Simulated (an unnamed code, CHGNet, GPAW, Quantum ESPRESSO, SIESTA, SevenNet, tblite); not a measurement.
**Other levels on void in P4S5 (90 atoms)**

The cell holds 90 atoms: 40 P and 50 S. Cell: a = 19.167 Å, b = 10.966 Å, c = 13.226 Å, α = 90.0°, β = 115.6°, γ = 90.0°. It derives from P4S5 (P2_1/m (measured, COD)), repeated 3×1×2. P2_1/m (COD entry) P4S5 (cell 6.389, 10.97, 6.613, 90, 115.7, 90), 3 x 1 x 2 conventional cells, the 8 P, 10 S nearest the centre removed; not relaxed, displaced by a Gaussian of 0.02 Å. Then every atom was moved at random, 0.02 Å r.m.s. a Cartesian component. Nearest the centre at fractional (0.533, 0.525, 0.521): P50 at 4.50 Å, P51 at 4.58 Å, S53 at 4.81 Å, S43 at 4.87 Å, S54 at 4.93 Å, S10 at 4.98 Å, P81 at 5.01 Å, S57 at 5.08 Å.

Geometry: as built.

The reference, a calculation:

* method: Kohn-Sham DFT, PBE, PAW, plane waves (unnamed code); cutoff 420 eV, Γ point, fermi-dirac smearing of 0.05 eV; PAW set soft_2
* r.m.s. force component: 0.6127 eV/Å
* longest force: 2.968 eV/Å
* pressure: 1.102 GPa
* SCF cycles: 19
* time: 34 s on 4 threads of Intel Xeon 6975P-C (Granite Rapids), shared host
* CPU time: 2.1 min

Runs, in no order:
A. tblite GFN1-xTB: GFN1-xTB tight binding, diagonalisation
B. GPAW PBE, LCAO sz(dzp), h 0.2 Å: Kohn-Sham DFT, PBE, PAW, atomic orbitals (sz(dzp))
C. QE PBE, sssp-1.3.0-efficiency, 45/360 Ry: Kohn-Sham DFT, PBE, SSSP efficiency 1.3.0 pseudopotentials, plane waves
D. SevenNet l3i5 potential: machine-learned interatomic potential SevenNet l3i5, trained on PBE(+U) plane-wave data
E. GPAW PBE, LCAO szp(dzp), h 0.2 Å: Kohn-Sham DFT, PBE, PAW, atomic orbitals (szp(dzp))

Q: Order them from the smallest to the largest r.m.s. force difference.

C, D, A, E, B.

| run | Δ force, r.m.s. (meV/Å) | share of r.m.s. force (%) |
| --- | --- | --- |
| C. QE PBE, sssp-1.3.0-efficiency, 45/360 Ry | 7.46 | 1.22 |
| D. SevenNet l3i5 potential | 218 | 35.6 |
| A. tblite GFN1-xTB | 402 | 65.6 |
| E. GPAW PBE, LCAO szp(dzp), h 0.2 Å | 777 | 127 |
| B. GPAW PBE, LCAO sz(dzp), h 0.2 Å | 2920 | 477 |

Periodic xTB results under one method name differ between programs and library versions. Machine-learned potentials mimic data converged in k, so the reference's own k-point error enters their differences. The runs have no spin polarisation, so any moments at edges, vacancies or dangling bonds can't form. The electronic-structure runs sample only Γ, in a cell whose shortest periodic width is 11 Å, which is coarse for a cell with partly filled levels.

[Hosts, paths, dates, database ids (printed as entryN), source tags and the programs' standing remarks are cut or masked in the printed files.]

[This study's Quantum ESPRESSO runs used version 7.5.]
